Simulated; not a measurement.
# SrAl2Pb2 with W on a Pb site: unfolded bands

Wanted: the spectral function A(k,E) of SrAl2Pb2 with W on a Pb site along the parent's path. Spin–orbit coupling is left out of the bands unless a step names it.

Main program and level: unnamed code; DFT, PBEsol, plane-wave PAW, default files, scalar-relativistic.

This is a report of a sequence of runs, with most program output left out.

## Step 1: Starting point

The cell holds 20 atoms: 7 Pb, 1 W, 4 Sr and 8 Al. Its edges and angles: a = 6.307 Å, b = 9.002 Å, c = 9.002 Å, α = 91.0°, β = 110.5°, γ = 69.5°. It derives from SrAl2Pb2. How the cell was made: dopant; site: Pb; dopant: W. Nearest the centre at fractional (0.378, 0.122, 0.878): W3 at 0.00 Å, Al17 at 2.65 Å, Al20 at 2.65 Å, Al13 at 2.65 Å, Al16 at 2.65 Å, Pb7 at 2.73 Å, Sr9 at 3.44 Å, Sr10 at 3.44 Å.

## Step 2: Relaxing the atoms

Atoms near a foreign or missing neighbour move off the ideal sites, so they are relaxed first.

The input, input.yaml:

```yaml
crystal:
  lattice:
    - [-4.46, 4.46, 0.0]
    - [2.23, 6.69, 5.595]
    - [6.69, 2.23, -5.595]
  atoms:
    - { symbol: Pb, position: [0.378, 0.622, 0.378] }
    - { symbol: Pb, position: [0.878, 0.872, 0.628] }
    - { symbol: W, position: [0.378, 0.122, 0.878] }
    - { symbol: Pb, position: [0.878, 0.372, 0.128] }
    - { symbol: Pb, position: [0.622, 0.378, 0.622] }
    - { symbol: Pb, position: [0.122, 0.628, 0.872] }
    - { symbol: Pb, position: [0.622, 0.878, 0.122] }
    - { symbol: Pb, position: [0.122, 0.128, 0.372] }
    - { symbol: Sr, position: [0.0, 0.0, 0.0] }
    - { symbol: Sr, position: [0.5, 0.25, 0.25] }
    - { symbol: Sr, position: [0.0, 0.5, 0.5] }
    - { symbol: Sr, position: [0.5, 0.75, 0.75] }
    - { symbol: Al, position: [0.5, 0.375, 0.875] }
    - { symbol: Al, position: [0.0, 0.625, 0.125] }
    - { symbol: Al, position: [0.5, 0.875, 0.375] }
    - { symbol: Al, position: [0.0, 0.125, 0.625] }
    - { symbol: Al, position: [0.0, 0.375, 0.875] }
    - { symbol: Al, position: [0.5, 0.625, 0.125] }
    - { symbol: Al, position: [0.0, 0.875, 0.375] }
    - { symbol: Al, position: [0.5, 0.125, 0.625] }
kpoints:
  mp_grid: { grid: [6, 6, 6] }
scf:
  occupations: { method: fermi_dirac, width: 0.05 }
  n_extra_bands: 22
hamiltonian:
  xc: pbesol
  pseudopotentials: { kind: paw }
output:
  forces: true
relax:
  f_tol: 0.04
  max_steps: 40
```

Run with:

```console
$ dft run input.yaml --threads 2 --pin off --max-ram 6144MiB --backend cpu --events-out ev --progress --plain --runs-dir out
```

Elapsed: 16 min, on 2 threads of Arm Neoverse V1, shared host; peak memory 2 GiB; 31 min of CPU time.

Step by step:

```
step  energy less that of the first step (eV)  largest force component (eV/Å)
   1                                   0.0000                          1.9466
   2                                  -1.3759                          0.6531
   3                                  -1.5726                          0.4743
   4                                  -1.6234                          0.1425
   5                                  -1.6535                          0.1140
   6                                  -1.6668                          0.1302
   7                                  -1.6750                          0.0841
   8                                  -1.6766                          0.0440
   9                                  -1.6769                          0.0086
```

The run keeps the 4 symmetry operations that it works with, so distortions that break them were not tested.

The atoms that moved most (Å):

```
atom      dx      dy      dz  length
Al20   0.324  -0.013  -0.164   0.363
Al16  -0.013   0.324  -0.164   0.363
Al13   0.013  -0.324  -0.164   0.363
Al17  -0.324   0.013  -0.164   0.363
 Pb2   0.078   0.078   0.247   0.271
 Pb4  -0.078  -0.078   0.247   0.271
  W3   0.000   0.000  -0.244   0.244
 Pb6  -0.117  -0.117   0.163   0.232
```

This step gave:

```
free energy             : -110703.1442 eV
energy at zero smearing : -110703.1049 eV
smearing term TS        : 0.07868 eV
Fermi energy            : 11.50 eV
symmetry operations     : 4
```

The relaxation ends 84 meV an atom lower, with a largest force component of 0.0086 eV/Å.

## Step 3: Effective bands

The supercell folds the bands of 4 small cells together. Projecting each state on the small cell's wave vectors undoes that and gives the initial-state part of what angle-resolved photoemission maps, without matrix elements.

The input, input.yaml:

```yaml
crystal:
  lattice:
    - [-4.46, 4.46, 0.0]
    - [2.23, 6.69, 5.595]
    - [6.69, 2.23, -5.595]
  atoms:
    - { symbol: Pb, position: [0.381386543, 0.618613457, 0.381386543] }
    - { symbol: Pb, position: [0.8558984247, 0.9027910262, 0.6145878755] }
    - { symbol: W, position: [0.399772443, 0.100227557, 0.899772443] }
    - { symbol: Pb, position: [0.8558984247, 0.3854121245, 0.0972089738] }
    - { symbol: Pb, position: [0.6294097769, 0.3705902231, 0.6294097769] }
    - { symbol: Pb, position: [0.1074303731, 0.6294524663, 0.8443132126] }
    - { symbol: Pb, position: [0.6345869467, 0.8654130533, 0.1345869467] }
    - { symbol: Pb, position: [0.1074303731, 0.1556867874, 0.3705475337] }
    - { symbol: Sr, position: [-0.0037419242, 0.0037419242, -0.0037419242] }
    - { symbol: Sr, position: [0.5015643474, 0.245797425, 0.2489261198] }
    - { symbol: Sr, position: [-0.0123603109, 0.5123603109, 0.4876396891] }
    - { symbol: Sr, position: [0.5015643474, 0.7510738802, 0.754202575] }
    - { symbol: Al, position: [0.4768494978, 0.3429435192, 0.8722442205] }
    - { symbol: Al, position: [0.019271619, 0.6220350458, 0.1133144619] }
    - { symbol: Al, position: [0.4720077971, 0.8866855381, 0.3779649542] }
    - { symbol: Al, position: [0.0524512035, 0.1277557795, 0.6570564808] }
    - { symbol: Al, position: [0.0524512035, 0.3429435192, 0.8722442205] }
    - { symbol: Al, position: [0.4720077971, 0.6220350458, 0.1133144619] }
    - { symbol: Al, position: [0.019271619, 0.8866855381, 0.3779649542] }
    - { symbol: Al, position: [0.4768494978, 0.1277557795, 0.6570564808] }
kpoints:
  mp_grid: { grid: [6, 6, 6] }
scf:
  occupations: { method: fermi_dirac, width: 0.05 }
  n_extra_bands: 23
hamiltonian:
  xc: pbesol
  pseudopotentials: { kind: paw }
output:
  forces: true
  stress: true
  dos:
    projected:
      site_lists:
        Pb: [0, 1, 3, 4, 5, 6, 7]
        W: [2]
        Sr: [8, 9, 10, 11]
        Al: [12, 13, 14, 15, 16, 17, 18, 19]
    de: 0.05
    e_range: [-30, 12]
    method: { smearing: { sigma: 0.1, scheme: gaussian } }
  eigenstates:
    kpoints:
      - [0.0, 0.0, 0.0]
      - [0.0, 0.08333333, 0.08333333]
      - [0.0, 0.16666667, 0.16666667]
      - [0.0, 0.25, 0.25]
      - [0.0, 0.33333333, 0.33333333]
      - [0.0, 0.41666667, 0.41666667]
      # [... 33 more points ...]
      - [-0.350475, -0.3247625, 0.0257125]
      - [-0.42057, -0.289715, 0.130855]
    e_range: [-9.0, 4.0]
    unfold: { supercell_matrix: [[1, -1, 0], [2, 1, 2], [0, 1, 2]] }
  write_density: true
  write_potential: true
  elf: true
  volumetric_format: npy
```

Elapsed: 7.2 min, on 2 threads; peak memory 2.3 GiB; 14 min of CPU time.

This step gave:

```
pressure                                       : 13.14 GPa
zero of energy                                 : Fermi level
share of occupied states in no projected shell : 0.0125 of the occupied states in the window
DOS at the Fermi level                         : 9.681 states/eV/cell
```

A(k,E), total over k along the path and E. Zero: Fermi level.

Ten even steps from '0' (0.02 eV⁻¹) to '9' (2.37 eV⁻¹), each cell a mean:
```
345677556555454445686335659744
355574333588666435963345567866
336664444434567535743333577887
334743343322346645543333645797
335543322222223555443335565897
645334332221233465445666777765
763322333322334576556776566655
874333222222223444457898777654
575322332111234455446543347655
446422233333334565555443445666
444543233344344666544445675554
432566677887645534653456753356
654467644455564211235668785432
243222344432331111124222223112
114311111122222112341112102211
112542111111133334432121001311
322255321111344443212210000121
122224788877532222111110000033
111112334443210000011111000012
000000000000111111110000000000
000000000000000000000000000000
111111111000000000000100000000
```
Columns: k along the path (Å⁻¹) from 0 to 3.89 (not evenly spaced); rows upwards: E (eV) from -8.7 to 3.47.

Peaks of A(k,E) at the labelled points: for each region the eleven nearest the zero at most, each over 6 % of that point's highest, and the highest may be left out; weight and spread sum the levels within three half widths or 0.3 eV, so near peaks share levels. Peaks of the spectral function, the first 40 of 62 rows:

```
point  weight on  E (eV)  A (1/eV)  weight near the peak  rms spread of levels (eV)
    Γ      total   -3.42     1.659                 1.772                      0.241
    Γ      total   -3.14      1.67                 1.879                       0.28
    Γ      total   -2.34     1.429                  0.96                      0.191
    Γ      total   -1.64     1.232                 1.033                      0.328
    Γ      total   -0.84     2.275                 2.187                      0.237
    Γ      total   -0.52     2.218                 2.809                      0.306
    Γ      total    0.52     1.888                 1.355                       0.16
    Γ      total    1.52      1.09                 0.914                      0.214
    Γ      total    1.84     1.024                 1.285                      0.356
    Γ      total    2.34     0.946                  0.97                      0.324
    Γ      total    3.02     0.959                  1.14                      0.336
    X      total    -6.4     2.881                  2.09                      0.089
    X      total   -4.92      0.45                 0.202                      0.192
    X      total   -4.08     1.421                 0.843                       0.12
    X      total   -2.86     2.148                 2.015                      0.264
    X      total   -1.58     1.112                 0.761                      0.178
    X      total    0.06     1.196                 1.164                      0.304
    X      total    1.88     1.464                 1.416                      0.276
    X      total    3.36     1.854                 1.457                       0.18
    P      total   -3.32     1.617                  2.46                      0.334
    P      total   -2.86     2.388                 2.288                      0.307
    P      total   -2.02     1.282                 0.852                      0.135
    P      total   -1.16     0.472                 0.298                      0.264
    P      total   -0.42     0.922                 0.804                      0.246
    P      total    0.08       0.6                 0.855                      0.371
    P      total    0.54     0.477                 0.487                      0.349
    P      total    1.14     0.584                 0.664                       0.41
    P      total    1.68     0.812                 0.597                      0.266
    P      total    2.84     2.164                 2.446                      0.283
    P      total    3.52     1.252                 1.318                       0.27
    N      total    -3.4     0.476                 0.177                          0
    N      total   -2.52     1.631                 1.742                      0.265
    N      total   -1.98     1.696                 2.584                      0.405
    N      total   -1.52     1.813                 2.291                      0.367
    N      total   -1.02      1.49                 1.575                      0.351
    N      total    0.06     2.078                 2.402                      0.341
    N      total    0.62     1.344                 1.991                      0.388
    N      total    1.04     1.478                 1.487                      0.314
    N      total    1.48     1.274                 1.334                      0.281
    N      total    2.26     1.099                 1.039                      0.358
```

The DOS has structure finer than the step of the table below, so its rows give means over 1 eV, whole bins alone (the curve runs from -20.0 to 3.23 eV). Peaks (eV: height): total -17.3: 135; Pb 6p -6.3: 4.31, -3.0: 5.43, -2.3: 4.48, -1.0: 4.04; Al 3p -3.0: 4.31, -2.3: 2.99, 2.3: 3.95, 2.8: 3.99; Pb 6s -10.8: 3.96, -10.4: 3.06, -9.9: 3.27, -9.2: 3.09; Al 3s -7.3: 1.27, -6.3: 2.79, -5.4: 1.69, 1.7: 1.59.

* holds the states left over by the projection beside any projected weight of its own, shared among the starred shells. DOS against E, zero at the Fermi level; means over each step; 7 of 13 lines; values in states/eV/cell:

```
E (eV)   total    Pb 6p    Al 3p    Pb 6s    Al 3s     W 5d   Sr 4d*
   -19  3.0e-4   5.5e-6        0        0        0        0        0
   -18    37.1    0.292    0.305   0.0715   0.0694   0.0151        0
   -17    56.9   0.0778    0.228   0.0236    0.102   0.0238        0
   -16       0        0        0        0        0        0        0
   -15       0        0        0        0        0        0        0
   -14       0        0        0        0        0        0        0
   -13       0        0        0        0        0        0        0
   -12    1.40   0.0567    0.151    0.675    0.286  0.00209  0.00173
   -11    5.09    0.312     1.07     2.81    0.567  0.00877   0.0125
   -10    4.78    0.426     1.17     2.55    0.402   0.0375   0.0184
    -9    2.72    0.251    0.728     1.54    0.135  0.00898   0.0121
    -8  0.0175  0.00377  0.00394  0.00132  0.00568   1.0e-4   1.3e-4
    -7    2.08    0.515    0.432    0.195    0.644   0.0120   0.0173
    -6    6.35     2.85    0.781    0.403     1.82    0.132   0.0796
    -5    5.99     2.46     1.26    0.544     1.13    0.192   0.0745
    -4    6.23     2.57     2.15    0.299    0.486    0.276   0.0860
    -3    10.0     4.41     3.57    0.239    0.371    0.726    0.215
    -2    9.28     3.59     2.48    0.346    0.562     1.60    0.321
    -1    8.18     2.84     1.63    0.311    0.524     2.13    0.399
     0    8.85     2.01     2.28    0.576    0.926     1.49    0.931
     1    9.11     1.74     2.53    0.529     1.27    0.665     1.45
     2    12.9     2.03     3.61    0.579     1.36    0.611     3.27
```

Simulated valence spectra by photon energy, shown to 13 eV, since a deeper line would dwarf them at some energies; the 100 % can be that line's tail at the edge; this run's widths, added to any smearing of the DOS itself: Gaussian 0.45 eV, Lorentzian 0.2 eV plus 0.05 an eV of depth. Intensity against binding energy, zero at the Fermi level; values in % of the maximum within 13 eV:

```
binding energy (eV)  21.2 eV  150 eV  1486.7 eV  2150 eV  5414.7 eV
                 -1     2.88    5.23       6.18     6.25       6.17
                  0     41.0    49.3       43.8     43.3       42.6
                  1     99.7    88.8       99.5     99.5       99.3
                  2     80.1    94.1       85.7     86.6       91.7
                  3     53.6    98.0       65.2     67.3       79.2
                  4     28.4    68.0       42.9     44.4       53.3
                  5     23.0    65.4       43.2     44.7       54.1
                  6     21.5    69.3       45.6     47.0       56.1
                  7     7.24    35.8       25.8     26.5       30.2
                  8     2.52    17.4       18.6     19.2       21.0
                  9     5.56    36.4       34.4     36.7       47.4
                 10     8.15    53.9       49.3     52.7       69.0
                 11     5.75    57.0       55.9     59.2       74.6
                 12        -    37.8       49.0     50.8       54.6
```

Maxima picked by a test of local sharpness, so broad peaks and shoulders can be missing; peaks within 0.45 eV of a curve's cut are left out. Valence peaks, by row:

```
photon energy (eV)  binding energy (eV)  height (% of the maximum within 13 eV)  main shell  its share (%)
              21.2                 1.05                                     100        W 5d          75.64
               150                 17.4                                    1589       Pb 5d          77.14
               150                 10.8                                   57.88       Pb 6s          32.05
               150                    6                                   69.54       Al 3s          43.86
               150                 2.85                                     100       Al 3p          46.13
              1487                17.35                                    2951       Pb 5d          89.49
              1487                10.95                                      56       Pb 5d          44.38
              1487                    6                                   45.72       Pb 6p          31.23
              1487                 1.05                                     100        W 5d          64.26
              2150                17.35                                    3017       Pb 5d          90.38
              2150                 10.9                                   59.44       Pb 5d           42.6
              2150                    6                                   47.08       Pb 6p          35.14
              2150                 1.05                                     100        W 5d          62.58
              5415                17.35                                    2798       Pb 5d          91.35
              5415                 10.8                                    75.8       Pb 6s          57.74
              5415                    6                                   56.24       Pb 6p          46.55
              5415                 1.05                                     100        W 5d          50.57
```

The intensity has structure finer than the step of the table below, so its rows give means over 1 eV, whole bins alone (the curve runs from -20.0 to 1.43 eV). Peaks (eV: height): W L-beta5 -1.5: 100.0; Al K-beta -9.8: 31.3, -2.9: 99.8; Al K-beta, E along x -9.9: 35.2, -3.2: 81.1; Al K-beta, E along y -9.9: 35.2, -3.2: 81.1; Al K-beta, E along z -9.6: 24.1, -2.8: 145.

Shapes are the site's partial DOS without matrix elements, which overweights lines from ligand s bands. Intensity against emission energy less the core level's binding energy, zero at the Fermi level; means over each step; values in % of the unpolarised maximum:

```
emission energy less the core level's binding energy (eV)  W L-beta5  Al K-beta  Al K-beta, E along x  Al K-beta, E along y  Al K-beta, E along z  Al L2,3
                                                      -19       3.16       2.16                  1.90                  1.90                  2.68    0.825
                                                      -18       3.63       5.95                  5.26                  5.26                  7.33     3.47
                                                      -17       4.06       5.50                  5.18                  5.18                  6.13     3.99
                                                      -16       4.48       2.20                  2.16                  2.16                  2.27     1.10
                                                      -15       4.99       1.58                  1.65                  1.65                  1.44    0.806
                                                      -14       5.72       1.89                  2.08                  2.08                  1.51     1.12
                                                      -13       6.74       3.34                  3.84                  3.84                  2.33     2.77
                                                      -12       8.14       9.99                  12.0                  12.0                  5.98     15.4
                                                      -11       9.97       25.2                  30.0                  30.0                  15.4     26.4
                                                      -10       12.3       30.6                  34.7                  34.7                  22.3     20.6
                                                       -9       15.5       21.6                  23.5                  23.5                  17.9     10.3
                                                       -8       20.0       9.87                  11.0                  11.0                  7.50     8.44
                                                       -7       26.7       16.0                  18.4                  18.4                  11.1     39.1
                                                       -6       36.2       25.9                  28.5                  28.5                  20.7     85.7
                                                       -5       48.9       40.7                  42.5                  42.5                  37.0     60.6
                                                       -4       65.1       66.5                  66.1                  66.1                  67.3     30.0
                                                       -3       83.3       94.7                  77.1                  77.1                   130     22.5
                                                       -2       97.1       76.8                  56.5                  56.5                   117     31.1
                                                       -1       97.0       55.0                  42.7                  42.7                  79.2     31.3
                                                        0       81.1       30.3                  23.4                  23.4                  41.8     23.6
```

(Part 1 of 2 ends here.)

[Logs are printed without paths, hosts, clocks, repeated set-up lines and the standing remarks that a program may print on its own settings, such as how far it seeks lower states.]

[Hosts, paths, dates, database ids (printed as entryN), source tags and the programs' standing remarks are cut or masked in the printed files.]

[Maps of the electrostatic potential energy from the program leave out the sawtooth potential of an applied field or a dipole correction, so their vacuum need not be flat; work functions include it.]
